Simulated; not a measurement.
# B_N in Si3N4 (P6_3/m), charge +1

Aim: the structure, spin and electronic states of B_N in Si3N4 (P6_3/m) with charge +1. The model is a cell of 126 host atoms with 1 N taken out and 1 B put in.

Method: plane-wave PAW DFT, PBEsol; relaxation and single points of a defect supercell at fixed charge in a uniform background.

### Step 1. The starting structure

The cell holds 126 atoms: 54 Si, 71 N and 1 B. Cell: a = 13.206 Å, b = 13.206 Å, c = 8.731 Å, α = 90.0°, β = 90.0°, γ = 120.0°. It derives from Si3N4 (space group P6_3/m). Nearest the centre at fractional (0.576, 0.453, 0.583): B83 at 0.00 Å, Si101 at 1.74 Å, Si59 at 1.74 Å, Si56 at 1.74 Å, N62 at 2.78 Å, N123 at 2.82 Å, N81 at 2.82 Å, N116 at 2.82 Å. The cell carries charge +1.

Known beforehand: the electronic dielectric constant, (4.29, 4.29, 4.37), and the static one, (8.29, 8.29, 8.25), from a response run on this crystal (DFPT, PBEsol) at that run's own cell.

The cell's shortest repeat is 8.7 Å.

Spin is on, and the cell's moment is fixed at 3 μB.

### Step 2. Relaxing the atoms, PBEsol

Random displacements of about 0.05 Å break the site symmetry at the start, so that the relaxation can reach a distorted minimum if there is one. Forces are taken at one point at (¼, ¼, ¼). The cell holds 1 electron fewer than the neutral one, with a uniform background that keeps it neutral on the whole. The moment is locked at 3 μB to get this spin state; other moments, where tried, are runs of their own.

qp1_M3.relax/input.yaml reads:

```yaml
crystal:
  lattice:
    - [11.43668588, 6.60297367, 0.0]
    - [-11.43668588, 6.60297367, 0.0]
    - [0.0, 0.0, 8.73076733]
  atoms:
    - { symbol: Si, position: [0.01950046, 0.80655545, 0.25] }
    - { symbol: Si, position: [0.3528338, 0.47322211, 0.25] }
    - { symbol: Si, position: [0.68616713, 0.13988878, 0.25] }
    - { symbol: Si, position: [0.21294502, 0.01950046, 0.08333333] }
    - { symbol: Si, position: [0.54627835, 0.68616713, 0.08333333] }
    - { symbol: Si, position: [0.87961168, 0.3528338, 0.08333333] }
    - { symbol: Si, position: [0.13988878, 0.45372165, 0.08333333] }
    - { symbol: Si, position: [0.47322211, 0.12038832, 0.08333333] }
    - { symbol: Si, position: [0.80655545, 0.78705498, 0.08333333] }
    - { symbol: Si, position: [0.19344455, 0.21294502, 0.25] }
    - { symbol: Si, position: [0.52677789, 0.87961168, 0.25] }
    - { symbol: Si, position: [0.86011122, 0.54627835, 0.25] }
    - { symbol: Si, position: [0.12038832, 0.6471662, 0.25] }
    - { symbol: Si, position: [0.45372165, 0.31383287, 0.25] }
    - { symbol: Si, position: [0.78705498, 0.98049954, 0.25] }
    - { symbol: Si, position: [0.31383287, 0.86011122, 0.08333333] }
    - { symbol: Si, position: [0.6471662, 0.52677789, 0.08333333] }
    - { symbol: Si, position: [0.98049954, 0.19344455, 0.08333333] }
    - { symbol: "N", position: [0.0, 0.66666667, 0.25] }
    - { symbol: "N", position: [0.33333333, 0.33333333, 0.25] }
    - { symbol: "N", position: [0.66666667, 0.0, 0.25] }
    - { symbol: "N", position: [0.0, 0.33333333, 0.08333333] }
    - { symbol: "N", position: [0.33333333, 0.0, 0.08333333] }
    - { symbol: "N", position: [0.66666667, 0.66666667, 0.08333333] }
    - { symbol: "N", position: [0.21345843, 0.45653274, 0.25] }
    - { symbol: "N", position: [0.54679176, 0.12319941, 0.25] }
    - { symbol: "N", position: [0.8801251, 0.78986608, 0.25] }
    - { symbol: "N", position: [0.09025902, 0.8801251, 0.08333333] }
    - { symbol: "N", position: [0.42359235, 0.54679176, 0.08333333] }
    - { symbol: "N", position: [0.75692569, 0.21345843, 0.08333333] }
    - { symbol: "N", position: [0.12319941, 0.57640765, 0.08333333] }
    - { symbol: "N", position: [0.45653274, 0.24307431, 0.08333333] }
    - { symbol: "N", position: [0.78986608, 0.90974098, 0.08333333] }
    - { symbol: "N", position: [0.21013392, 0.09025902, 0.25] }
    - { symbol: "N", position: [0.54346726, 0.75692569, 0.25] }
    - { symbol: "N", position: [0.87680059, 0.42359235, 0.25] }
    - { symbol: "N", position: [0.1198749, 0.21013392, 0.08333333] }
    - { symbol: "N", position: [0.45320824, 0.87680059, 0.08333333] }
    - { symbol: "N", position: [0.78654157, 0.54346726, 0.08333333] }
    - { symbol: "N", position: [0.24307431, 0.78654157, 0.25] }
    - { symbol: "N", position: [0.57640765, 0.45320824, 0.25] }
    - { symbol: "N", position: [0.90974098, 0.1198749, 0.25] }
    - { symbol: Si, position: [0.01950046, 0.80655545, 0.58333333] }
    - { symbol: Si, position: [0.3528338, 0.47322211, 0.58333333] }
    - { symbol: Si, position: [0.68616713, 0.13988878, 0.58333333] }
    - { symbol: Si, position: [0.21294502, 0.01950046, 0.41666667] }
    - { symbol: Si, position: [0.54627835, 0.68616713, 0.41666667] }
    - { symbol: Si, position: [0.87961168, 0.3528338, 0.41666667] }
    - { symbol: Si, position: [0.13988878, 0.45372165, 0.41666667] }
    - { symbol: Si, position: [0.47322211, 0.12038832, 0.41666667] }
    - { symbol: Si, position: [0.80655545, 0.78705498, 0.41666667] }
    - { symbol: Si, position: [0.19344455, 0.21294502, 0.58333333] }
    - { symbol: Si, position: [0.52677789, 0.87961168, 0.58333333] }
    - { symbol: Si, position: [0.86011122, 0.54627835, 0.58333333] }
    - { symbol: Si, position: [0.12038832, 0.6471662, 0.58333333] }
    - { symbol: Si, position: [0.45372165, 0.31383287, 0.58333333] }
    - { symbol: Si, position: [0.78705498, 0.98049954, 0.58333333] }
    - { symbol: Si, position: [0.31383287, 0.86011122, 0.41666667] }
    - { symbol: Si, position: [0.6471662, 0.52677789, 0.41666667] }
    - { symbol: Si, position: [0.98049954, 0.19344455, 0.41666667] }
    - { symbol: "N", position: [0.0, 0.66666667, 0.58333333] }
    - { symbol: "N", position: [0.33333333, 0.33333333, 0.58333333] }
    - { symbol: "N", position: [0.66666667, 0.0, 0.58333333] }
    - { symbol: "N", position: [0.0, 0.33333333, 0.41666667] }
    - { symbol: "N", position: [0.33333333, 0.0, 0.41666667] }
    - { symbol: "N", position: [0.66666667, 0.66666667, 0.41666667] }
    - { symbol: "N", position: [0.21345843, 0.45653274, 0.58333333] }
    - { symbol: "N", position: [0.54679176, 0.12319941, 0.58333333] }
    - { symbol: "N", position: [0.8801251, 0.78986608, 0.58333333] }
    - { symbol: "N", position: [0.09025902, 0.8801251, 0.41666667] }
    - { symbol: "N", position: [0.42359235, 0.54679176, 0.41666667] }
    - { symbol: "N", position: [0.75692569, 0.21345843, 0.41666667] }
    - { symbol: "N", position: [0.12319941, 0.57640765, 0.41666667] }
    - { symbol: "N", position: [0.45653274, 0.24307431, 0.41666667] }
    - { symbol: "N", position: [0.78986608, 0.90974098, 0.41666667] }
    - { symbol: "N", position: [0.21013392, 0.09025902, 0.58333333] }
    - { symbol: "N", position: [0.54346726, 0.75692569, 0.58333333] }
    - { symbol: "N", position: [0.87680059, 0.42359235, 0.58333333] }
    - { symbol: "N", position: [0.1198749, 0.21013392, 0.41666667] }
    - { symbol: "N", position: [0.45320824, 0.87680059, 0.41666667] }
    - { symbol: "N", position: [0.78654157, 0.54346726, 0.41666667] }
    - { symbol: "N", position: [0.24307431, 0.78654157, 0.58333333] }
    - { symbol: B, position: [0.57640765, 0.45320824, 0.58333333] }
    - { symbol: "N", position: [0.90974098, 0.1198749, 0.58333333] }
    - { symbol: Si, position: [0.01950046, 0.80655545, 0.91666667] }
    - { symbol: Si, position: [0.3528338, 0.47322211, 0.91666667] }
    - { symbol: Si, position: [0.68616713, 0.13988878, 0.91666667] }
    - { symbol: Si, position: [0.21294502, 0.01950046, 0.75] }
    - { symbol: Si, position: [0.54627835, 0.68616713, 0.75] }
    - { symbol: Si, position: [0.87961168, 0.3528338, 0.75] }
    - { symbol: Si, position: [0.13988878, 0.45372165, 0.75] }
    - { symbol: Si, position: [0.47322211, 0.12038832, 0.75] }
    - { symbol: Si, position: [0.80655545, 0.78705498, 0.75] }
    - { symbol: Si, position: [0.19344455, 0.21294502, 0.91666667] }
    - { symbol: Si, position: [0.52677789, 0.87961168, 0.91666667] }
    - { symbol: Si, position: [0.86011122, 0.54627835, 0.91666667] }
    - { symbol: Si, position: [0.12038832, 0.6471662, 0.91666667] }
    - { symbol: Si, position: [0.45372165, 0.31383287, 0.91666667] }
    - { symbol: Si, position: [0.78705498, 0.98049954, 0.91666667] }
    - { symbol: Si, position: [0.31383287, 0.86011122, 0.75] }
    - { symbol: Si, position: [0.6471662, 0.52677789, 0.75] }
    - { symbol: Si, position: [0.98049954, 0.19344455, 0.75] }
    - { symbol: "N", position: [0.0, 0.66666667, 0.91666667] }
    - { symbol: "N", position: [0.33333333, 0.33333333, 0.91666667] }
    - { symbol: "N", position: [0.66666667, 0.0, 0.91666667] }
    - { symbol: "N", position: [0.0, 0.33333333, 0.75] }
    - { symbol: "N", position: [0.33333333, 0.0, 0.75] }
    - { symbol: "N", position: [0.66666667, 0.66666667, 0.75] }
    - { symbol: "N", position: [0.21345843, 0.45653274, 0.91666667] }
    - { symbol: "N", position: [0.54679176, 0.12319941, 0.91666667] }
    - { symbol: "N", position: [0.8801251, 0.78986608, 0.91666667] }
    - { symbol: "N", position: [0.09025902, 0.8801251, 0.75] }
    - { symbol: "N", position: [0.42359235, 0.54679176, 0.75] }
    - { symbol: "N", position: [0.75692569, 0.21345843, 0.75] }
    - { symbol: "N", position: [0.12319941, 0.57640765, 0.75] }
    - { symbol: "N", position: [0.45653274, 0.24307431, 0.75] }
    - { symbol: "N", position: [0.78986608, 0.90974098, 0.75] }
    - { symbol: "N", position: [0.21013392, 0.09025902, 0.91666667] }
    - { symbol: "N", position: [0.54346726, 0.75692569, 0.91666667] }
    - { symbol: "N", position: [0.87680059, 0.42359235, 0.91666667] }
    - { symbol: "N", position: [0.1198749, 0.21013392, 0.75] }
    - { symbol: "N", position: [0.45320824, 0.87680059, 0.75] }
    - { symbol: "N", position: [0.78654157, 0.54346726, 0.75] }
    - { symbol: "N", position: [0.24307431, 0.78654157, 0.91666667] }
    - { symbol: "N", position: [0.57640765, 0.45320824, 0.91666667] }
    - { symbol: "N", position: [0.90974098, 0.1198749, 0.91666667] }
  host:
    repeats: [1, 1, 3]
    atoms:
      - { symbol: Si, position: [0.01950046, 0.80655545, 0.75] }
      - { symbol: Si, position: [0.3528338, 0.47322211, 0.75] }
      # ... 40 more atoms of the perfect host
total_charge: 1
basis:
  ecutwfc: 420
  xc_grid: 2
hamiltonian:
  xc: pbesol
  pseudopotentials: { kind: paw, paw: { folder: soft_1 }, xc_functional: pbe }
kpoints:
  mp_grid: { grid: [1, 1, 1], shift: [0.25, 0.25, 0.25] }
magnetization:
  spin_polarized: true
  initial_magnetization: 3
  spin_locking: { lock_magnetization: hard }
scf:
  occupations: { method: fixed }
  max_iter: 80
output:
  forces: true
  charged_corrections:
    epsilon: [4.29, 4.29, 4.37]
    static_epsilon: [8.29, 8.29, 8.25]
    defect_position: [0.576408, 0.453208, 0.583333]
relax:
  f_tol: 0.02
  max_steps: 80
  random_displacement: { amplitude: 0.05, seed: 8601 }
checkpoint:
  write: "../qp1_M3.relax.run"
  compress: false
  write_wavefunctions: true
  write_every: 100000
```

Started as:

```console
$ dft run input.yaml --threads 4 --pin off --max-ram 15073MiB --backend cpu --events-out ev --progress --plain --runs-dir out
```

Numbers of over 12 decimals in the logs are rounded to 6 here.

Output:

```text
[... repeated set-up lines and file paths are left out, and long positions are rounded to six places ...]
Engine: dft, aarch64-unknown-linux-gnu
Pseudopotentials: kind: paw
Pseudopotential: Si, paw, valence charge 4, recommended cutoff 420 eV (normal), soft_1/Si.paw
Pseudopotential: N, paw, valence charge 5, recommended cutoff 420 eV (normal), soft_1/N.paw
Pseudopotential: B, paw, valence charge 3, recommended cutoff 420 eV (normal), soft_1/B.paw
Functional definition: PBEsol
  exchange = pbesol_x
  correlation = pbesol_c
Crystal: 126 atoms, lattice volume = 1318.628 Å³
Basis set: ecut = 420 eV, 25805 PW (Γ), exchange–correlation on 180×180×120 points (8 copies of the dense FFT grid, shifted against one another)
Bands: 414, of which v1, the nominal top of the filled ones, is band 287 counted from 1 (286 counted from 0)
Symmetry: 1 space group operations
k-points: 1
Non-local potential: Si, projectors of the file, l = 0: 2, l = 1: 2, l = 2: 1
Non-local potential: N, projectors of the file, l = 0: 2, l = 1: 2, l = 2: 1
Non-local potential: B, projectors of the file, l = 0: 2, l = 1: 2, l = 2: 1
PAW form: soft (Blöchl's): semilocal exchange-correlation on the pseudo side does not see the compensation charge
PAW frozen core: Si, regenerated for the run's functional, and the local potential with it (the file was generated under x = pbe(κ = 0.804, μ = 0.219515), c = pbe(β = 0.066725))
PAW frozen core: N, regenerated for the run's functional, and the local potential with it (the file was generated under x = pbe(κ = 0.804, μ = 0.219515), c = pbe(β = 0.066725))
PAW frozen core: B, regenerated for the run's functional, and the local potential with it (the file was generated under x = pbe(κ = 0.804, μ = 0.219515), c = pbe(β = 0.066725))
PAW one-centre angular grid: Si, 110 points (default); XC on 64 Gauss nodes
PAW one-centre angular grid: N, 110 points (default); XC on 64 Gauss nodes
PAW one-centre angular grid: B, 110 points (default); XC on 64 Gauss nodes
Initial density: superposition of atomic densities (chi_scale 0.1, normalization cell, long waves kept (reshape's long-wave potential 0.30 eV rms))
Starting moments: Σ|m| = 3 μB on 126 of 126 sites
Initial wavefunctions: pseudopotential atomic-orbital guess
Functional: x = pbesol(κ = 0.804, μ = 0.123457), c = pbesol(β = 0.046)
SCF iter   1: F=—  HF=-60835.097713 eV  |F-HF|=—  |Δ(HF+E_count)|=         —  Δρ=7.50e-2 (↑7.50e-2 ↓7.33e-2)  dr2=3.27e2  dr2_m=2.25e-1  M=3.000 μB ∫|m|=3.011 μB  β_m=0.30  ethr=3.10e-3  ⟨swp⟩=7.0  Hψ=3288  notcnv=0  defer=248
preconditioner: auto → Resta (q_TF=auto, 2.374 Å⁻¹)  ε∞=3.6  [insulator: Δε(μ)=0.037 eV  Ē_g=15.236 eV  n_scr=282 (ndim 8)  ℏωp=24.5 eV  f_vac=0.009  ε∞_Penn≈3.6]
spin=Collinear: Resta preconditioning applied to the charge; magnetization (m = ρ↑ − ρ↓) channel mixes plain (no charge-response kernel on spin).
SCF iter   2: F=—  HF=-60758.536680 eV  |F-HF|=—  |Δ(HF+E_count)|=    7.66e1  Δρ=3.93e-2 (↑3.93e-2 ↓3.84e-2)  dr2=8.48e1  dr2_m=1.95e-1  M=3.000 μB ∫|m|=3.191 μB  β_m=0.44  ethr=3.10e-3  ⟨swp⟩=3.5  Hψ=1441  notcnv=0  defer=247
SCF iter   3: F=—  HF=-60735.428653 eV  |F-HF|=—  |Δ(HF+E_count)|=    2.31e1  Δρ=1.86e-2 (↑1.45e-2 ↓1.86e-2)  dr2=1.21e1  dr2_m=3.23e-1  M=3.000 μB ∫|m|=3.203 μB  β_m=0.51  ethr=3.10e-3  ⟨swp⟩=3.0  Hψ=1295  notcnv=0  defer=248
SCF iter   4: F=—  HF=-60734.885766 eV  |F-HF|=—  |Δ(HF+E_count)|=   5.43e-1  Δρ=1.20e-2 (↑7.88e-3 ↓1.20e-2)  dr2=6.25e0  dr2_m=2.40e-1  M=3.000 μB ∫|m|=3.245 μB  β_m=0.54  ethr=2.12e-3  ⟨swp⟩=3.0  Hψ=939  notcnv=0  defer=250
SCF iter   5: F=—  HF=-60734.621944 eV  |F-HF|=—  |Δ(HF+E_count)|=   2.64e-1  Δρ=1.15e-2 (↑4.52e-3 ↓1.15e-2)  dr2=5.43e0  dr2_m=2.51e-1  M=3.000 μB ∫|m|=3.184 μB  β_m=0.42  ethr=1.09e-3  ⟨swp⟩=2.5  Hψ=815  notcnv=0  defer=250
[...]
Magnetization: 3.0000 μB (288.0000 up, 285.0000 down)
Absolute magnetization: 3.0968 μB (∫|ρ↑−ρ↓|, with the PAW one-centre terms)
Spin contamination: 0.0055 ħ² per cell (⟨S²⟩ above its minimum at these occupations)
Per-site moments (μB) at R_I (Å): [(6.391509981506436e-5, 0.714091), (0.000418104, 0.714985), (1.0118110192013316e-5, 0.714685), [... 123 left out ...]
Free energy (F): -60739.944321 eV
Harris-Foulkes:  -60739.944321 eV  (|F-HF|=2.98e-8)
Internal energy: -60739.944321 eV  (E = F + TS)
E sigma→0 (E₀):  -60739.944321 eV
Fermi energy:    8.587949 (↑ 9.131341, ↓ 7.862035) eV
--- Per-component energies (eV) ---
  E_band       = 476.302550
  E_kinetic    = 11857.883019
  E_local      = -18207.690592  (includes V_loc(G=0)·N_el)
  E_nonlocal   = 3648.702409
  E_hartree    = 6419.996021
  E_xc         = -7338.502222
  E_vxc        = -8083.057201  (∫ρ·V_xc dr)
  E_paw        = -35746.195487  (= ΣΔE_a)
  E_vpaw       = -1579.590262  (= ΣTr[D̂ρ^β])
  E_aug_tail   = 0.063673  (compensation charges beyond the density's cutoff)
  E_ewald      = -21377.915146
  E_core_change = 3.714005  (= ΣΔE_core)
  E_smearing   = -0.000000  (= −TS)
  E_closure    = -0.000000  (closes the sum)
  E_deformation_potential = 16.297979  (in the stress; not in F)
  Σ components = -60739.944321   (vs F -60739.944321, Δ=0.00e0)
--- Forces (eV/Å), atoms counted from 1 ---
  atom   1  Si     0.00027231     0.00043868    -0.00079097
  atom   2  Si     0.00147234    -0.00267515    -0.00119829
  [... 53 atoms left out ...]
  atom  56  Si     0.00017480     0.01928013     0.00510147
  [... 2 atoms left out ...]
  atom  59  Si     0.00502500    -0.00457002     0.00919818
  [... 2 atoms left out ...]
  atom  62  N     -0.00287722    -0.00816255     0.00042233
  [... 11 atoms left out ...]
  atom  74  N      0.00459558    -0.00292379    -0.00010894
  [... 6 atoms left out ...]
  atom  81  N      0.00343886     0.00249190    -0.00520679
  [... 1 atom left out ...]
  atom  83  B     -0.00086289     0.00518038    -0.00377514
  [... 17 atoms left out ...]
  atom 101  Si     0.00344056    -0.00724579    -0.00326530
  [... 6 atoms left out ...]
  atom 108  N     -0.00197637     0.00162480     0.00312798
  [... 7 atoms left out ...]
  atom 116  N      0.00545450    -0.00241436     0.00000083
  [... 6 atoms left out ...]
  atom 123  N      0.00256570     0.00002223     0.00346714
  [... 3 atoms left out ...]
  max |Σ_I F_I| component: 2.96e-5 eV/Å
--- Charged-cell corrections in eV (Makov–Payne, q = +1.000 e, ε = [8.290, 8.290, 8.250]) ---
  F (periodic)     = -60739.944321  (uncorrected; the corrections below are reported, never added to it)
  E_corr1          = +0.218289  (monopole, q²α_M/2ε̄L, of the cell on which ε is isotropic)
  F Makov-Payne    = -60739.726032  (F + E_corr1; no measured alignment; for a localised charge, not one spread in a band: unchecked)
  no potential alignment in this run, which stands beside a crystal: run the host's input off dft write-host-input, and read the two finished runs by dft place-levels (neither reads a slab, a wire or a sheet, whose cell leaves a vacuum)
--- Band table (eV) ---
  k-point 0 ↑: bands = ["-9.8618", "-9.7010", "-9.6674", "-9.2332", [... 406 left out ...] "17.1595", "17.1733", "17.1838", "17.2044"]
  k-point 0 ↓: bands = ["-9.8414", "-9.6695", "-9.6565", "-9.2095", [... 406 left out ...] "17.1802", "17.2006", "17.2071", "17.2349"]
--- Relaxed structure (9 steps of the walk, 8 accepted, 0 SCFs on fresh bases) ---
  F+E_penalty+E_count = -60739.94432102 eV   max|allowed force component| = 1.928e-2 eV/Å
  atoms:
    - { symbol: Si, position: [0.020844, 0.806922, 0.249433] }
    - { symbol: Si, position: [0.352260, 0.472848, 0.249558] }
    [... 53 atoms left out ...]
    - { symbol: Si, position: [0.434601, 0.295091, 0.582714] }
    [... 2 atoms left out ...]
    - { symbol: Si, position: [0.652011, 0.530919, 0.405392] }
    [... 2 atoms left out ...]
    - { symbol: N, position: [0.324592, 0.328568, 0.583054] }
    [... 11 atoms left out ...]
    - { symbol: N, position: [0.448178, 0.234888, 0.413125] }
    [... 6 atoms left out ...]
    - { symbol: N, position: [0.790653, 0.547446, 0.414439] }
    [... 1 atom left out ...]
    - { symbol: B, position: [0.565480, 0.452692, 0.583407] }
    [... 17 atoms left out ...]
    - { symbol: Si, position: [0.652321, 0.531198, 0.760817] }
    [... 6 atoms left out ...]
    - { symbol: N, position: [0.668952, 0.670174, 0.755655] }
    [... 7 atoms left out ...]
    - { symbol: N, position: [0.448721, 0.235370, 0.752541] }
    [... 6 atoms left out ...]
    - { symbol: N, position: [0.790929, 0.547692, 0.751989] }
    [... 3 atoms left out ...]
[key lines of the parts left out:]
SCF converged after 8 iterations
```

It took 11 min on 4 threads of Arm Neoverse V1, shared host; peak memory 5.5 GiB; 42 min of CPU time.

Relaxation path:

```csv
step,energy less that of the first step (eV),largest force component (eV/Å)
1,0.0000,5.2554
2,-3.7176,2.9677
3,-5.7707,0.8359
4,-5.8188,0.2660
5,-5.7792,0.4234
6,-5.8296,0.0580
7,-5.8303,0.0312
8,-5.8307,0.0320
9,-5.8311,0.0193
```

Relaxation step 5 was tried and not accepted.

The atoms that moved most (Å, from the sites as typed, ahead of the random displacement, the mean shift of all atoms taken out):

```csv
atom,dx,dy,dz,length
Si56,-0.007,-0.248,-0.003,0.248
B83,-0.122,-0.073,0.003,0.142
Si101,0.005,0.066,0.097,0.117
Si59,0.005,0.062,-0.096,0.114
N74,-0.005,-0.107,-0.029,0.111
N116,-0.004,-0.100,0.024,0.103
N62,-0.048,-0.087,0.000,0.099
Si52,-0.030,-0.085,-0.001,0.091
```

The largest force component ends at 0.0193 eV/Å, within the tolerance of 0.02 eV/Å. The energy fell by 5.83 eV, counted from the randomly displaced start.

Neighbours of B83 at the end:

```csv
atom,distance (Å)
Si101,1.897
Si59,1.900
Si56,1.929
N62,2.755
N116,2.893
N74,2.903
N66,2.907
N108,2.907
Si44,2.944
N125,2.949
N41,2.955
```

[end of part 1 of 2]

[Logs are printed without paths, hosts, clocks, repeated set-up lines and the standing remarks that a program may print on its own settings, such as how far it seeks lower states.]

[Hosts, paths, dates, database ids (printed as entryN), source tags and the programs' standing remarks are cut or masked in the printed files.]

[A defect's name tells the site on which it was built; relaxed atoms can leave that site.]

[For some hosts the program warned that the k-mesh of the response run may be too coarse for force constants and the static dielectric constant; such warnings are not shown here.]
